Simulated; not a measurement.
# From LDA to G0W0: CaSnO3 (R-3)

Aim: the quasiparticle gap of CaSnO3 (R-3), starting from LDA.

Main program and level: unnamed code; LDA, then G0W0 on it, plane waves, PAW.

This is a report of a sequence of runs, with most program output left out.

In doubt: masses and optical values from hybrid runs of this build are listed as unsure (in some of the runs), which bears on the screening that GW takes from such a start.

### 1. The starting structure

The structure is trigonal, space group R-3 (No. 148). Conventional cell: a = 5.487 Å, b = 5.487 Å, c = 15.287 Å, α = 90.00°, β = 90.00°, γ = 120.00°. Nearest to Ca lie 6 O at 2.29 to 2.57 Å. Nearest to Sn lie 6 O at 2.01 to 2.06 Å. Nearest to O lie 2 Sn at 2.01 to 2.06 Å and 2 Ca at 2.29 to 2.57 Å. Farther neighbours and most contacts between anions are not listed.

Structure file:

```cif
data_structure
_symmetry_space_group_name_H-M 'R-3:H'
_symmetry_Int_Tables_number 148
_cell_length_a 5.4870
_cell_length_b 5.4870
_cell_length_c 15.2865
_cell_angle_alpha 90.000
_cell_angle_beta 90.000
_cell_angle_gamma 120.000
_cell_volume 398.58
loop_
_atom_site_label
_atom_site_type_symbol
_atom_site_symmetry_multiplicity
_atom_site_Wyckoff_symbol
_atom_site_fract_x
_atom_site_fract_y
_atom_site_fract_z
_atom_site_occupancy
Ca1 Ca 6 c 0.33333 0.66667 0.03367 1
Sn1 Sn 6 c 0.00000 0.00000 0.15530 1
O1 O 18 f 0.31533 0.03767 0.23767 1
```

The cell and positions come from the Crystallography Open Database and are kept as given unless a step says otherwise. The default PAW set here is soft_2. Its files were made with PBE.

### 2. The LDA band structure

Levels along a band path and on the mesh show where this functional puts the band edges.

This step: DFT, LDA, plane waves, PAW.

Contents of input.yaml:

```yaml
crystal:
  lattice:
    - [2.7435189152, 1.5839713842, 5.0955018022]
    - [-2.7435189152, 1.5839713842, 5.0955018022]
    - [0.0, -3.1679427685, 5.0955018022]
  atoms:
    - { symbol: Ca, position: [0.633, 0.633, 0.633] }
    - { symbol: Ca, position: [0.367, 0.367, 0.367] }
    - { symbol: Sn, position: [0.8447, 0.8447, 0.8447] }
    - { symbol: Sn, position: [0.1553, 0.1553, 0.1553] }
    - { symbol: O, position: [0.8, 0.04, 0.447] }
    - { symbol: O, position: [0.04, 0.447, 0.8] }
    - { symbol: O, position: [0.447, 0.8, 0.04] }
    - { symbol: O, position: [0.2, 0.96, 0.553] }
    - { symbol: O, position: [0.96, 0.553, 0.2] }
    - { symbol: O, position: [0.553, 0.2, 0.96] }
kpoints:
  mp_grid: { grid: [6, 6, 6] }
  band_path:
    path:
      - [[0.0, 0.0, 0.0], [-0.5, -0.5, -0.5], [-0.5, -0.23108797, -0.76891203]]
      - [[-0.23108797, 0.23108797, -0.5], [0.0, 0.0, -0.5], [0.0, 0.0, 0.0], [0.0, 0.36554398, -0.36554398]]
      - [[-0.36554398, 0.0, -0.63445602], [-0.5, 0.0, -0.5], [0.0, 0.0, 0.0]]
    npoints: 10
hamiltonian:
  xc: lda
scf:
  occupations: { method: fermi_dirac, width: 0.02 }
  n_extra_bands: 7
output:
  eigenvalues: true
  write_density: true
  write_potential: true
  elf: true
  volumetric_format: npy
```

The run is started by

```
$ dft run input.yaml --threads 3 --pin off --max-ram 64512MiB --backend cuda --events-out ev --progress --plain --runs-dir out --devices 1 --max-vram 24GiB  # rebuilt from the run's record
```

Run time: 2.4 s. Hardware: 1 × NVIDIA H100 80GB HBM3 (shared by 3 runs) with 3 threads of AMD EPYC 7R13 (Zen 3), shared host; peak memory 1 GiB; 3.7 s of CPU time.

This step gave:

| Item | Value |
| --- | --- |
| filled bands | 42 |
| gap | 3.240 eV |
| valence top at | k = (0.167, 0.333, -0.167) |
| conduction bottom at | Γ |
| least direct gap | 3.586 eV |

Over mesh and path the gap is 3.240 eV, from k = (0.167, 0.333, -0.167) to k = Γ. The least direct gap found is 3.586 eV, at k = Γ.

Electronic bands along the path, in eV, zero at the top of the highest nominally filled band:

| point | band 39 | band 40 | band 41 | band 42 | band 43 | band 44 | band 45 | band 46 |
| --- | --- | --- | --- | --- | --- | --- | --- | --- |
| Γ | -0.40 | -0.38 | -0.35 | -0.35 | 3.24 | 6.46 | 6.70 | 6.70 |
| halfway | -0.35 | -0.35 | -0.24 | -0.24 | 3.90 | 6.37 | 6.75 | 6.75 |
| T | -0.23 | -0.23 | -0.23 | -0.23 | 4.64 | 6.36 | 6.88 | 6.88 |
| halfway | -0.44 | -0.30 | -0.10 | -0.08 | 5.00 | 6.32 | 6.61 | 6.76 |
| H2 | -0.36 | -0.30 | -0.26 | -0.12 | 5.62 | 5.91 | 6.26 | 6.51 |
| jump to H0 | -0.36 | -0.30 | -0.26 | -0.12 | 5.62 | 5.91 | 6.26 | 6.51 |
| halfway | -0.39 | -0.31 | -0.15 | -0.09 | 5.53 | 6.06 | 6.26 | 6.45 |
| L | -0.36 | -0.25 | -0.23 | -0.21 | 5.52 | 6.03 | 6.47 | 6.49 |
| halfway | -0.41 | -0.33 | -0.25 | -0.14 | 4.28 | 6.21 | 6.40 | 6.52 |
| Γ | -0.40 | -0.38 | -0.35 | -0.35 | 3.24 | 6.46 | 6.70 | 6.70 |
| halfway | -0.35 | -0.28 | -0.19 | -0.08 | 4.61 | 6.07 | 6.44 | 6.51 |
| S0 | -0.37 | -0.31 | -0.28 | -0.10 | 5.66 | 5.90 | 6.11 | 6.56 |
| jump to S2 | -0.37 | -0.31 | -0.28 | -0.10 | 5.66 | 5.90 | 6.11 | 6.56 |
| halfway | -0.42 | -0.40 | -0.26 | -0.17 | 5.60 | 5.76 | 6.19 | 6.62 |
| F | -0.48 | -0.42 | -0.26 | -0.22 | 5.52 | 5.73 | 6.43 | 6.47 |
| halfway | -0.48 | -0.41 | -0.19 | -0.04 | 4.37 | 6.05 | 6.51 | 6.73 |
| Γ | -0.40 | -0.38 | -0.35 | -0.35 | 3.24 | 6.46 | 6.70 | 6.70 |

Valence density in the ac plane of the conventional cell at fractional y = 0.000, with atoms of Ca and Sn and O within 0.2 Å of it. It is the smooth field of the valence electrons, not physical close to the nuclei.

Values in e/Å³, 24 rows by 15 columns, each cell a mean:
```
 0  0  0  0  0  0  0  0  0  0  0  0  0  0  0
 0  0  0  1  3  3  1  0  0  0  0  0  0  0  0
 3  1  1  2  4  4  2  0  0  0  0  0  0  1  2
13  6  1  1  1  1  0  0  0  0  0  0  1  3 10
 4  2  1  0  0  0  0  0  0  1  2  1  1  1  3
 0  0  0  0  0  0  0  0  1  3  6  5  1  0  0
 0  0  0  0  0  0  0  0  0  1  2  2  1  0  0
 2  1  0  0  0  0  0  0  0  0  0  0  0  1  1
 6  4  1  0  0  0  0  0  0  0  0  0  0  2  5
 3  2  1  0  2  4  3  1  0  0  0  0  0  1  3
 0  0  0  0  2  5  5  2  0  0  0  0  0  0  0
 0  0  0  0  0  1  1  0  0  0  0  0  0  0  0
 0  0  0  0  0  0  0  0  1  2  1  0  0  0  0
 1  0  0  0  0  0  0  1  4  6  4  1  0  0  0
 5  3  1  0  0  0  0  0  1  2  2  1  0  2  4
 5  3  1  0  0  0  0  0  0  0  0  0  0  2  5
 1  0  0  0  0  0  0  0  0  0  0  0  0  0  1
 0  0  1  2  4  3  1  0  0  0  0  0  0  0  0
 1  0  1  3  5  4  1  0  0  0  0  0  0  0  0
 7  3  1  1  1  1  0  0  0  0  0  0  0  2  6
11  5  1  0  0  0  0  0  0  1  1  1  1  2  9
 1  1  0  0  0  0  0  0  1  4  5  3  1  1  1
 0  0  0  0  0  0  0  0  0  1  2  1  0  0  0
 0  0  0  0  0  0  0  0  0  0  0  0  0  0  0
```
Columns run along a (5.5 Å), rows up along c (15.3 Å), edges of the conventional cell, whose origin can differ from the input's. Atoms in or near the plane, at fractional coordinates: Ca at (0.00, 0.37), Ca at (0.00, 0.63), Sn at (0.00, 0.16), Sn at (0.00, 0.84), O at (0.32, 0.24), O at (0.39, 0.57), O at (0.68, 0.76), O at (0.61, 0.43).

ELF in the ac plane of the conventional cell at fractional y = 0.000, with atoms of Ca and Sn and O within 0.2 Å of it. It is the smooth field of the valence electrons, not physical close to the nuclei.

Ten even steps from '_' (0.01) to '@' (0.84), each cell a mean:
```
____..==****==..______________
....++%%@@@@@@**..______......
..::==%%%%%%@@**..____....::..
____::--**##++::........::..__
....::..______..==##%%##++::..
........______--%%@@##%%%%==..
______________..++%%@@@@##::__
##**::__________..--==--::==##
@@@@**..==****==::______==@@@@
@@%%--==@@%%%%@@**::____::##@@
--..::##@@####@@++..________::
____..==**##**--::......______
__________....==**%%%%##--____
++--________==%%%%**%%@@==::==
@@@@**______--##@@@@@@++::##@@
@@@@##..______::--==--..--@@@@
++--::==**++--____________::++
__::**@@%%@@%%==______________
..::**@@##%%@@++..______......
__..::++##**==............::__
__..::....____::**%%%%**--..__
::::....______++@@@@%%@@**::::
______________--##@@@@%%**::..
________________..--==--..____
```
Columns run along a (5.5 Å), rows up along c (15.3 Å), edges of the conventional cell, whose origin can differ from the input's. Atoms in or near the plane, at fractional coordinates: Ca at (0.00, 0.37), Ca at (0.00, 0.63), Sn at (0.00, 0.16), Sn at (0.00, 0.84), O at (0.32, 0.24), O at (0.39, 0.57), O at (0.68, 0.76), O at (0.61, 0.43).

### 3. One-shot GW

G0W0 replaces the xc potential by a self-energy built once from the orbitals of the start. Levels are corrected in the window of bands that the input names, at points of the mesh.

This step: G0W0 on LDA, plane waves, PAW.

input.yaml, the sections that differ from step 2:

```yaml
kpoints:
  mp_grid: { grid: [4, 4, 4] }
scf:
  occupations: { method: fixed }
gw:
  n_empty_bands: 853
  ecut_chi: 200.0
  qp_bands: [v3, c3]
  qp_kpoints: band_edges
  screening: { model: contour_deformation }
# crystal, hamiltonian: as in step 2
# output: removed
```

Wall time 86 s (1 × NVIDIA H100 80GB HBM3 (shared by 3 runs) with 3 threads); peak memory 3.5 GiB; 2.8 min of CPU time.

This step gave:

| Quantity | Value |
| --- | --- |
| bands summed | 895 |
| RPA ε∞ on this mesh (eigenvalues) | 3.399, 3.782, 3.782 |
| plane waves in the screening matrix | 851 |
| q-points in the mesh | 64 |
| G0W0 gap over the corrected points | 5.184 eV |
| k of the valence top | 0, 0.25, 0.25 |
| k of the conduction bottom | 0, 0, 0 |
| starting gap on the mesh | 3.268 eV |
| Z at the valence top | 0.7585 |
| Z at the conduction bottom | 0.8268 |
| least direct G0W0 gap over the corrected points | 5.495 eV |

Over all 14 irreducible mesh points the G0W0 gap is 5.184 eV, from k = (0.000, 0.250, 0.250) to k = Γ. The LDA gap of this run on the mesh is 3.268 eV. Other states bound it: the two that bound the G0W0 gap lie 3.279 eV apart in LDA, so state for state the correction is 5.184 − 3.279 = +1.905 eV, while gap against gap it is 5.184 − 3.268 = +1.916 eV. The start of this run differs from the step before in mesh (6×6×6 and 4×4×4).

Labels follow the order of the start: v1 is the top filled band, c1 the lowest empty one; levels that stay degenerate share a row, the window can cut a multiplet, doubted levels are not marked in this list, bands outside the window were not corrected, and the list may be a part of the corrected levels. Levels before and after the correction, in eV, zero at the valence-band top of each column:

|  | conduction bottom | valence top |
| --- | --- | --- |
| Kohn-Sham | 3.27 | 0.00 |
| G0W0 | 5.18 | 0.00 |

|  | level | occupation | energy (eV) |
| --- | --- | --- | --- |
| Kohn-Sham | Γ v3 | 2 | -0.348 |
| Kohn-Sham | Γ v2-v1 | 2 | -0.318 |
| Kohn-Sham | Γ c1 | 0 | 3.268 |
| Kohn-Sham | Γ c2 | 0 | 6.490 |
| Kohn-Sham | Γ c3 | 0 | 6.724 |
| Kohn-Sham | (0 0.25 0.25) v3 | 2 | -0.382 |
| Kohn-Sham | (0 0.25 0.25) v2 | 2 | -0.167 |
| Kohn-Sham | (0 0.25 0.25) v1 | 2 | -0.011 |
| Kohn-Sham | (0 0.25 0.25) c1 | 0 | 4.399 |
| Kohn-Sham | (0 0.25 0.25) c2 | 0 | 6.080 |
| Kohn-Sham | (0 0.25 0.25) c3 | 0 | 6.541 |
| G0W0 | Γ v3 | 2 | -0.311 |
| G0W0 | Γ v2-v1 | 2 | -0.311 |
| G0W0 | Γ c1 | 0 | 5.184 |
| G0W0 | Γ c2 | 0 | 9.403 |
| G0W0 | Γ c3 | 0 | 9.755 |
| G0W0 | (0 0.25 0.25) v3 | 2 | -0.344 |
| G0W0 | (0 0.25 0.25) v2 | 2 | -0.166 |
| G0W0 | (0 0.25 0.25) v1 | 2 | 0.000 |
| G0W0 | (0 0.25 0.25) c1 | 0 | 6.489 |
| G0W0 | (0 0.25 0.25) c2 | 0 | 8.846 |
| G0W0 | (0 0.25 0.25) c3 | 0 | 9.508 |

The parts of the quasiparticle energy for the two states that bound the G0W0 gap, in eV on the run's own scale (QP = start + Σx + Σc − Vxc, with Σc at the quasiparticle energy):

| edge | k | band | start | Σx | Σc | Vxc | Z | QP |
| --- | --- | --- | --- | --- | --- | --- | --- | --- |
| valence top | (0.000, 0.250, 0.250) | 42 | 7.341 | −26.337 | 4.236 | −21.135 | 0.758 | 6.376 |
| conduction bottom | Γ | 43 | 10.619 | −11.426 | −3.629 | −15.996 | 0.827 | 11.560 |

### 4. Spin-orbit coupling

This run has two-component orbitals with spin-orbit coupling.

This step: DFT, LDA with spin-orbit coupling, plane waves, PAW.

input.yaml, the sections that differ from step 3:

```yaml
kpoints:
  mp_grid: { grid: [6, 6, 6] }
  band_path:
    path:
      - [0.0, 0.0, 0.0]
      - [-0.5, -0.5, -0.5]
      - [-0.5, -0.23108797, -0.76891203]
      - [-0.23108797, 0.23108797, -0.5]
      - [0.0, 0.0, -0.5]
      - [0.0, 0.36554398, -0.36554398]
      - [-0.36554398, 0.0, -0.63445602]
      - [-0.5, 0.0, -0.5]
      - [0.1666666667, 0.3333333333, -0.1666666667]
    npoints: 1
scf:
  occupations: { method: fixed }
  n_extra_bands: 14
magnetization:
  noncollinear: true
  spin_orbit: true
output:
  eigenvalues: true
# crystal, hamiltonian: as in step 3
# gw: removed
```

Elapsed: 6.8 s, on 1 × NVIDIA H100 80GB HBM3 (shared by 3 runs) with 3 threads; peak memory 1.1 GiB.

This step gave:

```
gap                  : 3.243 eV
valence top at       : k = (0.167, 0.333, -0.167)
conduction bottom at : Γ
least direct gap     : 3.583 eV
```

Over mesh and listed points the gap is 3.243 eV, from k = (0.167, 0.333, -0.167) to k = Γ. The least direct gap found is 3.583 eV, at k = Γ. LDA+SOC against LDA: 3.243 − 3.240 = +0.003 eV, with the same mesh, set of files (read in its fully relativistic form for the spin-orbit run) and cutoff, and both edges at the same k points. The spin-orbit run sees mesh and listed points alone, so its gap is an upper bound: the coupling can move an edge off these points, and the change over the zone, its sign included where it is small, is not known.

### 5. The runs together

Each gap is the least one over the points named; times are wall times on shared hosts, not benchmarks. A G0W0 time includes the run's own self-consistent start. Runs with listed points see these and the mesh alone, so an edge that moves elsewhere is missed. Rows marked * are further runs, not shown as steps, whose inputs differ from the G0W0 step on the same start in the columns given; solver thresholds can differ too.

| level | mesh | files, cutoff | bands summed, screening | points | gap (eV) | valence top | conduction bottom | least direct gap (eV) | time |
| --- | --- | --- | --- | --- | --- | --- | --- | --- | --- |
| LDA | 6×6×6 | soft_2 PAW, 420 eV | - | mesh and path | 3.240 | (0.167, 0.333, -0.167) | Γ | 3.586 | 2.4 s |
| LDA+SOC | 6×6×6 | soft_2 PAW, 420 eV | - | mesh and listed points | 3.243 | (0.167, 0.333, -0.167) | Γ | 3.583 | 6.8 s |
| G0W0@LDA* | 4×4×4 | soft_2 PAW, 420 eV | 182, 60 eV | all 14 irreducible mesh points | 4.957 | (0.000, 0.250, 0.250) | Γ | 5.270 | 16 s |
| G0W0@LDA* | 4×4×4 | soft_2 PAW, 420 eV | 438, 120 eV | all 14 irreducible mesh points | 5.091 | (0.000, 0.250, 0.250) | Γ | 5.409 | 23 s |
| G0W0@LDA | 4×4×4 | soft_2 PAW, 420 eV | 895, 200 eV | all 14 irreducible mesh points | 5.184 | (0.000, 0.250, 0.250) | Γ | 5.495 | 86 s |
| G0W0@LDA* | 2×2×2 | soft_2 PAW, 420 eV | 438, 120 eV | all 4 irreducible mesh points | 5.291 | (-0.500, -0.500, -0.500) | Γ | 5.416 | 5.2 s |
| G0W0@LDA* | 4×4×4 | soft_2 PAW, 420 eV | 895, 200 eV, plasmon pole | all 14 irreducible mesh points | 5.176 | (0.000, 0.250, 0.250) | Γ | 5.497 | 4.5 min |

### 6. Results

- LDA gap over mesh and path: 3.240 eV, from k = (0.167, 0.333, -0.167) to k = Γ
- G0W0@LDA gap over all 14 irreducible mesh points: 5.184 eV, from k = (0.000, 0.250, 0.250) to k = Γ
- LDA+SOC gap over mesh and listed points: 3.243 eV
- GW settings: 4×4×4 mesh, 853 empty bands, screening to 200 eV
- known limits: finite bands, screening cutoff and k mesh; no spin-orbit coupling in G0W0

In words: Over all 14 irreducible mesh points the G0W0 gap is 5.184 eV, from k = (0.000, 0.250, 0.250) to k = Γ. The LDA gap of this run on the mesh is 3.268 eV. Other states bound it: the two that bound the G0W0 gap lie 3.279 eV apart in LDA, so state for state the correction is 5.184 − 3.279 = +1.905 eV, while gap against gap it is 5.184 − 3.268 = +1.916 eV. The valence state moves by 6.376 − 7.341 = −0.965 eV and the conduction state by 11.560 − 10.619 = +0.941 eV, on the run's own scale; with 182 bands the edge states move by −0.398 and +1.281 eV, so the split between the edges depends on the bands and cutoff. Over mesh and path, LDA puts the valence top at k = (0.167, 0.333, -0.167), where no G0W0 correction was computed. The G0W0 gap over the whole zone is therefore not known from this run; at its settings it can only be equal to or under the 5.184 eV found, and no correction is carried over from another point. For the start itself the gap is 3.240 eV over mesh and path and 3.268 eV on the mesh of the G0W0 run, in runs that differ in mesh (6×6×6 and 4×4×4). From 182 bands and 60 eV to 895 bands and 200 eV the gap moves by 5.184 − 4.957 = +0.227 eV (rung by rung 4.957, 5.091, 5.184 eV); bands and screening cutoff rise together, so their parts are not told apart. A line in one over the bands through the two highest rungs gives 5.184 + (5.184 − 5.091) × 438 / (895 − 438) = 5.273 eV, and through the pair below 5.091 + (5.091 − 4.957) × 182 / (438 − 182) = 5.186 eV. The two differ by 0.087 eV, not under the 0.030 eV asked, so the law does not hold well over these rungs and the limit is not known. With the 2×2×2 mesh in place of the 4×4×4 mesh and all else as in the G0W0@LDA row with 438 bands, the gap differs by 5.291 − 5.091 = +0.200 eV, and that of the start by 3.448 − 3.268 = +0.180 eV; an edge lies at another k point, so this need not be the shift of one pair of states. With the plasmon pole model in place of the contour deformation model and all else as in the G0W0@LDA row with 895 bands, the gap differs by 5.176 − 5.184 = −0.008 eV. G0W0 on other starts in this series, not shown as steps and not all at these settings: 5.981 eV on HSE06 (4×4×4, soft_2 PAW, 895 bands, 200 eV) and 6.189 eV on PBE0 (4×4×4, soft_2 PAW, 895 bands, 200 eV). LDA+SOC against LDA: 3.243 − 3.240 = +0.003 eV, with the same mesh, set of files (read in its fully relativistic form for the spin-orbit run) and cutoff, and both edges at the same k points. The spin-orbit run sees mesh and listed points alone, so its gap is an upper bound: the coupling can move an edge off these points, and the change over the zone, its sign included where it is small, is not known. What spin-orbit coupling does to the G0W0 levels was not computed, so no sum with the G0W0 gap is formed. The G0W0 runs are scalar-relativistic. G0W0@LDA runs of this series with other atomic data on the same mesh, not shown as steps, give 5.287 eV (hard PAW, 930 eV, 1314 bands, screening to 260 eV); where bands and cutoffs differ too, the part of the files is not isolated.

[Paths, hosts, dates, memory and timing lines, banners, echoed tables and standing remarks are left out of the program output.]

[Logs are printed without paths, hosts, clocks, repeated set-up lines and the standing remarks that a program may print on its own settings, such as how far it seeks lower states.]

[Runs of the session that timed out or met a known fault of the program may be left out.]

[Cells called generated may have been cut or substituted from an entry of the Crystallography Open Database or the Materials Project.]

[Hosts, paths, dates, database ids (printed as entryN), source tags and the programs' standing remarks are cut or masked in the printed files.]

[Where an RPA ε∞ is given, it is that of the G0W0 mesh and is not shown converged in it. Names of k-points follow the symmetry that the program found, which can be lower than the space group named. Band edges on a path are those of the sampled points; other points can move an edge, and change direct to indirect where valleys lie close.]

[Hybrid gaps are those of their k-mesh and are not shown converged in it.]
